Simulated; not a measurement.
# Optical response of a layer of BiSb (model structure)

A sheet has no bulk dielectric constant, so the results for BiSb (model structure) are given per area. The cell was made here by substitution or stacking, whether or not such a phase is known.

Main program and level: unnamed code; DFT, PBE, plane-wave PAW, default files, scalar-relativistic, independent-particle optical response without local fields.

### 1. Starting point

The cell holds 2 atoms: 1 Bi and 1 Sb. Its edges and angles: a = 4.477 Å, b = 4.477 Å, c = 26.866 Å, α = 90.0°, β = 90.0°, γ = 60.0°. All As replaced by Bi in a single layer of SbAs. Vacuum lies along c. The height across the vacuum is the one that the program set for its solve, not the one typed.

### 2. Relaxation

Spectra hang on bond lengths, so the cell is first brought to its minimum.

This step: DFT, PBE, plane-wave PAW, default files, scalar-relativistic, relaxation.

input.yaml reads:

```yaml
crystal:
  lattice:
    - [4.47669831, 0.0, 0.0]
    - [2.23834915, 3.87693447, 0.0]
    - [0.0, 0.0, 17.39222307]
  atoms:
    - { symbol: Bi, position: [0.0, 0.0, 0.45592673] }
    - { symbol: Sb, position: [0.66666667, 0.66666667, 0.54407327] }
  periodic: [true, true, false]
kpoints:
  mp_grid: { grid: [7, 7, 1] }
scf:
  occupations: { method: fermi_dirac, width: 0.05 }
hamiltonian:
  xc: pbe
  pseudopotentials: { kind: paw }
output:
  forces: true
  stress: true
relax:
  f_tol: 0.02
  max_steps: 50
  cell: {}
```

Run with:

```
> dft run input.yaml --threads 4 --pin off --max-ram 8192MiB --backend cpu --events-out ev --progress --plain --runs-dir out
```

Numbers of over 12 decimals in the logs are rounded to 6 here.

The program printed:

```text
Warning: crystal.periodic: the lattice vector that does not repeat stood 0.000° off the slab's normal, 17.392 Å along it as the deck builds it. The run solves the slab on a vector along the normal, 26.866 Å long, with every atom where it was (on the deck's vector they left 15.86 Å outside them, and the widest stretch free of ions among them is 1.53 Å). A fractional position that the run reports is one of the run's ce [...]
crystal.periodic: the lattice vector that does not repeat stood 0.000° off the slab's normal, 17.392 Å along it as the deck builds it. The run solves the slab on a vector along the normal, 26.866 Å long, with every atom where it was (on the deck's vector they left 15.86 Å outside them, and the widest stretch free of ions among them is 1.53 Å). A fractional position that the run reports is one of the run's cell, which [...]
Engine: dft, x86_64-unknown-linux-gnu
Pseudopotentials: kind: paw
Pseudopotential: Bi, paw, valence charge 15, recommended cutoff 420 eV (normal), Bi.paw
Pseudopotential: Sb, paw, valence charge 15, recommended cutoff 420 eV (normal), Sb.paw
Functional definition: PBE
  parameter kappa = 0.804
  parameter beta = 0.066725
  exchange = pbe_x(kappa = kappa, mu = beta*pi^2/3)
  correlation = pbe_c(beta = beta)
Crystal: 2 atoms, lattice volume = 466.285 Å³
Basis set: ecut = 420 eV, 9095 PW (Γ), exchange–correlation on 60×60×360 points (8 copies of the dense FFT grid, shifted against one another)
Bands: 19, of which v1, the nominal top of the filled ones, is band 15 counted from 1 (14 counted from 0)
Symmetry: 6 space group operations
Space group: P3m1 (ITA 156), of the structure as read, at distance tolerance 7.8e-5 Å
k-points: 8 of 49 (time reversal used)
Non-local potential: Bi, projectors of the file, l = 0: 2, l = 1: 2, l = 2: 2, l = 3: 2
Non-local potential: Sb, projectors of the file, l = 0: 2, l = 1: 2, l = 2: 2, l = 3: 2
PAW form: soft (Blöchl's): semilocal exchange-correlation on the pseudo side does not see the compensation charge
PAW one-centre angular grid: Bi, 590 points (default); XC on 64 Gauss nodes
PAW one-centre angular grid: Sb, 590 points (default); XC on 64 Gauss nodes
Initial density: superposition of atomic densities (neutral atoms: chi_scale 0, normalization atom), corrected by the library's trained network
Initial wavefunctions: pseudopotential atomic-orbital guess
Functional: x = pbe(κ = 0.804, μ = 0.219515), c = pbe(β = 0.066725)
SCF iter   1: F=—  HF=-18880.722367 eV  |F-HF|=—  |Δ(HF+E_count)|=         —  Δρ=6.71e-4  dr2=2.13e-2  ethr=1.77e-3  ⟨swp⟩=11.4  Hψ=1137  notcnv=0
preconditioner: auto → Resta (q_TF=auto, 1.727 Å⁻¹)  ε∞=1.5  [insulator: Δε(μ)=0.449 eV  Ē_g=7.781 eV  σ=0.050 eV  W_gap=0.97  n_scr=44 (ndim 8)  ℏωp=5.4 eV  f_vac=0.782  D(μ)=0.04/eV (n_scr^D=0)  ε∞_Penn≈1.5  vacuum switching on, ρ_ref=4.4e-3 e/Å³]
SCF iter   2: F=—  HF=-18880.729082 eV  |F-HF|=—  |Δ(HF+E_count)|=   6.72e-3  Δρ=1.25e-3  dr2=7.08e-2  ethr=7.11e-5  ⟨swp⟩=3.8  Hψ=407  notcnv=0
SCF iter   3: F=—  HF=-18880.722092 eV  |F-HF|=—  |Δ(HF+E_count)|=   6.99e-3  Δρ=3.26e-4  dr2=3.26e-3  ethr=7.11e-5  ⟨swp⟩=4.0  Hψ=274  notcnv=0
SCF iter   4: F=—  HF=-18880.722185 eV  |F-HF|=—  |Δ(HF+E_count)|=   9.30e-5  Δρ=1.09e-4  dr2=9.13e-5  ethr=1.09e-5  ⟨swp⟩=2.0  Hψ=213  notcnv=0
SCF iter   5: F=—  HF=-18880.722388 eV  |F-HF|=—  |Δ(HF+E_count)|=   2.03e-4  Δρ=4.78e-5  dr2=1.22e-5  ethr=3.04e-7  ⟨swp⟩=3.4  Hψ=297  notcnv=0
SCF iter   6: F=—  HF=-18880.722398 eV  |F-HF|=—  |Δ(HF+E_count)|=   1.01e-5  Δρ=1.66e-5  dr2=1.53e-6  ethr=4.06e-8  ⟨swp⟩=2.9  Hψ=296  notcnv=0
SCF iter   7: F=—  HF=-18880.722398 eV  |F-HF|=—  |Δ(HF+E_count)|=   5.24e-7  Δρ=5.02e-6  dr2=1.65e-7  ethr=5.10e-9  ⟨swp⟩=2.8  Hψ=289  notcnv=0
SCF iter   8: F=-18880.722398 eV  HF=-18880.722398 eV  |F-HF|=5.57e-9  |Δ(HF+E_count)|=   3.32e-8  Δρ=5.57e-7  dr2=3.45e-9  ethr=3.33e-10  ⟨swp⟩=7.1  Hψ=715  notcnv=0
SCF 1 converged in 8 iterations: F = -18880.722398 eV  dr2 = 3.45e-9
  greatest PAW one-centre occupation: 0.996 electrons in one spin orbital (limit 2), on the Sb atom at site 1 (counted from 0), in its partial waves of l = 2
relax step   1: F+E_penalty+E_count = -18880.72239794 eV  Δ(F+E_penalty+E_count) = +0.000e0 eV  max|allowed force component| = 4.085e-1 eV/Å  Δτ_max = 0.0000 Å  P = -1.207 N/m  Ω = 466.285 Å³  fix = [c, alpha, beta]  reactions: c +0.000 N/m  (8 SCF iters, dr2 threshold 1.00e-7 eV, accepted)
Crystal: 2 atoms, lattice volume = 440.102 Å³
Basis set: ecut = 420 eV, 8639 PW (Γ), exchange–correlation on 60×60×360 points (8 copies of the dense FFT grid, shifted against one another)
Initial density: handed on by an earlier stage of this run
Initial wavefunctions: those handed on with the density
iter 1 solved again at ethr=1.62e-4 eV; its pass at ethr=3.10e-3 eV (dr2=4.87e-2 eV) is discarded
SCF iter   1: F=—  HF=-18880.743116 eV  |F-HF|=—  |Δ(HF+E_count)|=         —  Δρ=2.41e-3  dr2=5.05e-2  ethr=1.62e-4  ⟨swp⟩=2.0  Hψ=1235  notcnv=0
preconditioner: auto → Resta (q_TF=auto, 1.744 Å⁻¹)  ε∞=1.5  [insulator: Δε(μ)=0.869 eV  Ē_g=7.614 eV  σ=0.050 eV  W_gap=1.00  n_scr=44 (ndim 8)  ℏωp=5.6 eV  f_vac=0.767  D(μ)=0.00/eV (n_scr^D=0)  ε∞_Penn≈1.5  vacuum switching on, ρ_ref=4.2e-3 e/Å³]
SCF iter   2: F=—  HF=-18880.730290 eV  |F-HF|=—  |Δ(HF+E_count)|=   1.28e-2  Δρ=1.35e-3  dr2=2.29e-2  ethr=1.62e-4  ⟨swp⟩=4.0  Hψ=339  notcnv=0
SCF iter   3: F=—  HF=-18880.736280 eV  |F-HF|=—  |Δ(HF+E_count)|=   5.99e-3  Δρ=1.38e-3  dr2=9.43e-2  ethr=7.65e-5  ⟨swp⟩=3.6  Hψ=286  notcnv=0  recentre
SCF iter   4: F=—  HF=-18880.727908 eV  |F-HF|=—  |Δ(HF+E_count)|=   8.37e-3  Δρ=5.51e-4  dr2=1.28e-3  ethr=7.65e-5  ⟨swp⟩=2.8  Hψ=216  notcnv=0
SCF iter   5: F=—  HF=-18880.727776 eV  |F-HF|=—  |Δ(HF+E_count)|=   1.32e-4  Δρ=5.94e-5  dr2=2.09e-5  ethr=4.27e-6  ⟨swp⟩=3.0  Hψ=279  notcnv=0
SCF iter   6: F=—  HF=-18880.727827 eV  |F-HF|=—  |Δ(HF+E_count)|=   5.18e-5  Δρ=1.52e-5  dr2=1.88e-6  ethr=6.97e-8  ⟨swp⟩=3.1  Hψ=305  notcnv=0
SCF iter   7: F=-18880.727828 eV  HF=-18880.727828 eV  |F-HF|=7.80e-9  |Δ(HF+E_count)|=   7.41e-8  Δρ=4.51e-6  dr2=1.42e-7  ethr=6.67e-10  ⟨swp⟩=5.2  Hψ=845  notcnv=0
SCF 2 converged in 7 iterations: F = -18880.727828 eV  dr2 = 1.42e-7
relax step   2: F+E_penalty+E_count = -18880.72782751 eV  Δ(F+E_penalty+E_count) = -5.430e-3 eV  max|allowed force component| = 1.034e0 eV/Å  Δτ_max = 0.1257 Å  P = -1.489 N/m  Ω = 440.102 Å³  energy of the carried Pulay correction = +7.108e-4 eV  fix = [c, alpha, beta]  reactions: c -0.000 N/m  (7 SCF iters, dr2 threshold 2.00e-7 eV, accepted)
Crystal: 2 atoms, lattice volume = 440.995 Å³
Basis set: ecut = 420 eV, 8663 PW (Γ), exchange–correlation on 60×60×360 points (8 copies of the dense FFT grid, shifted against one another)
iter 1 solved again at ethr=3.65e-5 eV; its pass at ethr=3.10e-3 eV (dr2=1.10e-2 eV) is discarded
SCF iter   1: F=—  HF=-18880.804504 eV  |F-HF|=—  |Δ(HF+E_count)|=         —  Δρ=1.15e-3  dr2=1.06e-2  ethr=3.65e-5  ⟨swp⟩=2.0  Hψ=1117  notcnv=0
preconditioner: auto → Resta (q_TF=auto, 1.743 Å⁻¹)  ε∞=1.5  [insulator: Δε(μ)=0.888 eV  Ē_g=7.753 eV  σ=0.050 eV  W_gap=1.00  n_scr=44 (ndim 8)  ℏωp=5.6 eV  f_vac=0.775  D(μ)=0.00/eV (n_scr^D=0)  ε∞_Penn≈1.5  vacuum switching on, ρ_ref=4.4e-3 e/Å³]
SCF iter   2: F=—  HF=-18880.801454 eV  |F-HF|=—  |Δ(HF+E_count)|=   3.05e-3  Δρ=6.26e-4  dr2=3.14e-3  ethr=3.54e-5  ⟨swp⟩=3.1  Hψ=310  notcnv=0
SCF iter   3: F=—  HF=-18880.802276 eV  |F-HF|=—  |Δ(HF+E_count)|=   8.22e-4  Δρ=5.34e-4  dr2=1.28e-2  ethr=1.05e-5  ⟨swp⟩=4.0  Hψ=304  notcnv=0  recentre
SCF iter   4: F=—  HF=-18880.801008 eV  |F-HF|=—  |Δ(HF+E_count)|=   1.27e-3  Δρ=2.11e-4  dr2=2.30e-4  ethr=1.05e-5  ⟨swp⟩=2.1  Hψ=195  notcnv=0
SCF iter   5: F=—  HF=-18880.800989 eV  |F-HF|=—  |Δ(HF+E_count)|=   1.87e-5  Δρ=2.94e-5  dr2=3.28e-6  ethr=7.66e-7  ⟨swp⟩=2.6  Hψ=235  notcnv=0
SCF iter   6: F=—  HF=-18880.801058 eV  |F-HF|=—  |Δ(HF+E_count)|=   6.88e-5  Δρ=5.97e-6  dr2=2.44e-7  ethr=1.09e-8  ⟨swp⟩=3.2  Hψ=321  notcnv=0
SCF iter   7: F=-18880.801058 eV  HF=-18880.801058 eV  |F-HF|=9.94e-9  |Δ(HF+E_count)|=   9.32e-8  Δρ=2.01e-6  dr2=1.69e-8  ethr=6.67e-10  ⟨swp⟩=6.9  Hψ=660  notcnv=0
SCF 3 converged in 7 iterations: F = -18880.801058 eV  dr2 = 1.69e-8
relax step   3: F+E_penalty+E_count = -18880.80105820 eV  Δ(F+E_penalty+E_count) = -7.323e-2 eV  max|allowed force component| = 2.266e-1 eV/Å  Δτ_max = 0.0593 Å  P = -0.979 N/m  Ω = 440.995 Å³  energy of the carried Pulay correction = +6.859e-4 eV  fix = [c, alpha, beta]  reactions: c -0.000 N/m  (7 SCF iters, dr2 threshold 2.00e-7 eV, accepted)
[...]
relax step   4: F+E_penalty+E_count = -18880.82064040 eV  Δ(F+E_penalty+E_count) = -1.958e-2 eV  max|allowed force component| = 3.346e-2 eV/Å  Δτ_max = 0.0073 Å  P = -0.403 N/m  Ω = 430.020 Å³  energy of the carried Pulay correction = +9.957e-4 eV  fix = [c, alpha, beta]  reactions: c -0.000 N/m  (6 SCF iters, dr2 threshold 2.00e-7 eV, accepted)
[...]
relax step   5: F+E_penalty+E_count = -18880.82655969 eV  Δ(F+E_penalty+E_count) = -5.919e-3 eV  max|allowed force component| = 3.953e-2 eV/Å  Δτ_max = 0.0099 Å  P = +0.021 N/m  Ω = 419.230 Å³  energy of the carried Pulay correction = +1.308e-3 eV  fix = [c, alpha, beta]  reactions: c +0.000 N/m  (6 SCF iters, dr2 threshold 2.00e-7 eV, accepted)
[...]
relax step   6: F+E_penalty+E_count = -18880.82666708 eV  Δ(F+E_penalty+E_count) = -1.074e-4 eV  max|allowed force component| = 3.516e-3 eV/Å  Δτ_max = 0.0025 Å  P = +0.002 N/m  Ω = 418.970 Å³  energy of the carried Pulay correction = +1.315e-3 eV  fix = [c, alpha, beta]  reactions: c +0.000 N/m  (5 SCF iters, dr2 threshold 9.77e-8 eV, accepted)
Initial wavefunctions: pseudopotential atomic-orbital guess (no wavefunctions were taken with the density)
iter 1 solved again at ethr=9.91e-7 eV; its pass at ethr=3.10e-3 eV (dr2=2.97e-4 eV) is discarded
SCF iter   1: F=—  HF=-18880.825429 eV  |F-HF|=—  |Δ(HF+E_count)|=         —  Δρ=4.81e-5  dr2=1.61e-6  ethr=9.91e-7  ⟨swp⟩=5.1  Hψ=1781  notcnv=0
preconditioner: auto → Resta (q_TF=auto, 1.758 Å⁻¹)  ε∞=1.5  [insulator: Δε(μ)=0.978 eV  Ē_g=7.929 eV  σ=0.050 eV  W_gap=1.00  n_scr=32 (ndim 8)  ℏωp=5.7 eV  f_vac=0.772  D(μ)=0.00/eV (n_scr^D=0)  ε∞_Penn≈1.5  vacuum switching on, ρ_ref=4.6e-3 e/Å³]
SCF iter   2: F=—  HF=-18880.825338 eV  |F-HF|=—  |Δ(HF+E_count)|=   9.07e-5  Δρ=2.35e-5  dr2=3.52e-7  ethr=5.38e-9  ⟨swp⟩=3.9  Hψ=350  notcnv=0
SCF iter   3: F=—  HF=-18880.825339 eV  |F-HF|=—  |Δ(HF+E_count)|=   7.41e-7  Δρ=4.58e-6  dr2=5.40e-7  ethr=1.17e-9  ⟨swp⟩=3.1  Hψ=303  notcnv=0
SCF iter   4: F=—  HF=-18880.825339 eV  |F-HF|=—  |Δ(HF+E_count)|=   3.96e-8  Δρ=2.84e-6  dr2=1.24e-7  ethr=1.17e-9  ⟨swp⟩=2.4  Hψ=176  notcnv=0
SCF iter   5: F=—  HF=-18880.825339 eV  |F-HF|=—  |Δ(HF+E_count)|=  5.35e-10  Δρ=9.99e-7  dr2=7.76e-9  ethr=4.14e-10  ⟨swp⟩=1.9  Hψ=165  notcnv=0
SCF iter   6: F=—  HF=-18880.825339 eV  |F-HF|=—  |Δ(HF+E_count)|=  6.77e-10  Δρ=1.95e-7  dr2=2.91e-10  ethr=2.59e-11  ⟨swp⟩=2.4  Hψ=220  notcnv=0
SCF iter   7: F=—  HF=-18880.825339 eV  |F-HF|=—  |Δ(HF+E_count)|=  5.82e-11  Δρ=5.24e-8  dr2=1.58e-11  ethr=1.00e-12  ⟨swp⟩=3.2  Hψ=331  notcnv=0
SCF iter   8: F=-18880.825339 eV  HF=-18880.825339 eV  |F-HF|=1.46e-11  |Δ(HF+E_count)|=  2.91e-11  Δρ=1.33e-8  dr2=1.19e-12  ethr=1.00e-12  ⟨swp⟩=9.0  Hψ=875  notcnv=0
SCF 7 converged in 8 iterations: F = -18880.825339 eV  dr2 = 1.19e-12
relax step   7: F+E_penalty+E_count = -18880.82533903 eV  Δ(F+E_penalty+E_count) = +1.328e-3 eV  max|allowed force component| = 3.785e-3 eV/Å  Δτ_max = 0.0000 Å  P = +0.000 N/m  Ω = 418.970 Å³  fix = [c, alpha, beta]  reactions: c +0.000 N/m  stress off target by 4.29e-4 N/m on what of the cell is left free  SCF on the basis re-selected at this cell (its energy is not comparable with the rows above)  (8 SCF iters)
basis re-selected at this cell: Δ(F+E_penalty+E_count) = +1.328e-3 eV, ΔP = -0.002 N/m vs the last step (what re-selecting the basis moved, of the pressure what is left beyond the Pulay correction that the steps carried, after the strain that the cell walked since its last selection, with what the two solves' SCF thresholds leave and, on support functions, any second-order correction that the steps lacked; it is no m [...]
SCF converged after 8 iterations
Free energy (F): -18880.825339 eV
Harris-Foulkes:  -18880.825339 eV  (|F-HF|=1.46e-11)
Internal energy: -18880.825335 eV  (E = F + TS)
E sigma→0 (E₀):  -18880.825337 eV
Entropy (-TS):   -0.000004 eV (-0.002 meV/atom)
Fermi energy:    -4.012452 eV
--- Per-component energies (eV) ---
  E_band       = -690.410235
  E_kinetic    = 508.217686
  E_local      = -32494.589798  (includes V_loc(G=0)·N_el)
  E_nonlocal   = 921.282041
  E_hartree    = 15696.785704
  E_xc         = -288.329824
  E_vxc        = -238.529937  (∫ρ·V_xc dr)
  E_paw        = -15238.505779  (= ΣΔE_a)
  E_vpaw       = -780.361229  (= ΣTr[D̂ρ^β])
  E_aug_tail   = -0.000438  (compensation charges beyond the density's cutoff)
  E_ewald      = 12014.315072
  E_smearing   = -0.000004  (= −TS)
  E_closure    = -0.000000  (closes the sum)
  Σ components = -18880.825339   (vs F -18880.825339, Δ=0.00e0)
--- Forces (eV/Å), atoms counted from 1 ---
  atom   1  Bi    -0.00000000     0.00000000    -0.00378500
  atom   2  Sb     0.00000000    -0.00000000     0.00378495
  max |Σ_I F_I| component: 4.88e-8 eV/Å
--- 2D stress c σ (N/m, compression-positive) ---
        0.000429      -0.000000      -0.000000
       -0.000000       0.000429       0.000000
       -0.000000       0.000000       0.000000
  P = ½ c Tr σ = 0.0004 N/m
--- Relaxed structure (6 steps of the walk, 6 accepted, 1 SCFs on fresh bases) ---
  F+E_penalty+E_count = -18880.82533903 eV   max|allowed force component| = 3.785e-3 eV/Å   (the final SCF, on the basis selected at the relaxed cell)
  cell:  # Å, volume = 418.9701 Å³
    - [4.243495, 2.7363724615311758e-9, 0]
    - [2.121747, 3.674974, 0]
    - [0, 0, 26.866129]
  atoms:
    - { symbol: Bi, position: [5.08852218241229e-17, 5.551115102446268e-17, 0.292494] }
    - { symbol: Sb, position: [0.666667, 0.666667, 0.354873] }
```

Wall time 11 s (4 threads of Intel Xeon Platinum 8488C (Sapphire Rapids), shared host); peak memory 0.73 GiB.

With the open boundary the program solves in a cell lengthened to 26.9 Å along the normal; volumes below are of that cell.

The steps of the relaxation:

```tsv
step	energy less that of the first step (eV)	largest force component (eV/Å)	volume (Å³)
1	0.0000	0.4085	466.28
2	-0.0054	1.0341	440.10
3	-0.0787	0.2266	440.99
4	-0.0982	0.0335	430.02
5	-0.1042	0.0395	419.23
6	-0.1043	0.0035	418.97
7*	-0.1029	0.0038	418.97
```

Relaxation steps marked * repeat the geometry before them on a plane-wave basis chosen anew for their cell, so energy and pressure can jump there.

Forces are held to the 6 operations that the run works with; a distortion that breaks them can't arise in this run.

```tsv
cell as run	before	after	change
a (Å)	4.477	4.243	-5.2 %
b (Å)	4.477	4.243	-5.2 %
```

The atoms that moved most (Å, along periodic axes as changes of fractional coordinates times the final cell, across vacuum about the mean position):

```tsv
atom	dx	dy	dz	length
Bi1	0.000	0.000	-0.071	0.071
Sb2	0.000	0.000	0.071	0.071
```

Final coordinates:

```
Bi Sb
1.0
     4.24349    0.00000    0.00000
     2.12175    3.67497    0.00000
     0.00000    0.00000   26.86613
Bi Sb
1 1
Direct
  0.00000 0.00000 0.29249
  0.66667 0.66667 0.35487
```

The relaxation ends with a largest force component of 0.0038 eV/Å.

[end of part 1 of 2]

[Logs are printed without paths, hosts, clocks, repeated set-up lines and the standing remarks that a program may print on its own settings, such as how far it seeks lower states.]

[Hosts, paths, dates, database ids (printed as entryN), source tags and the programs' standing remarks are cut or masked in the printed files.]
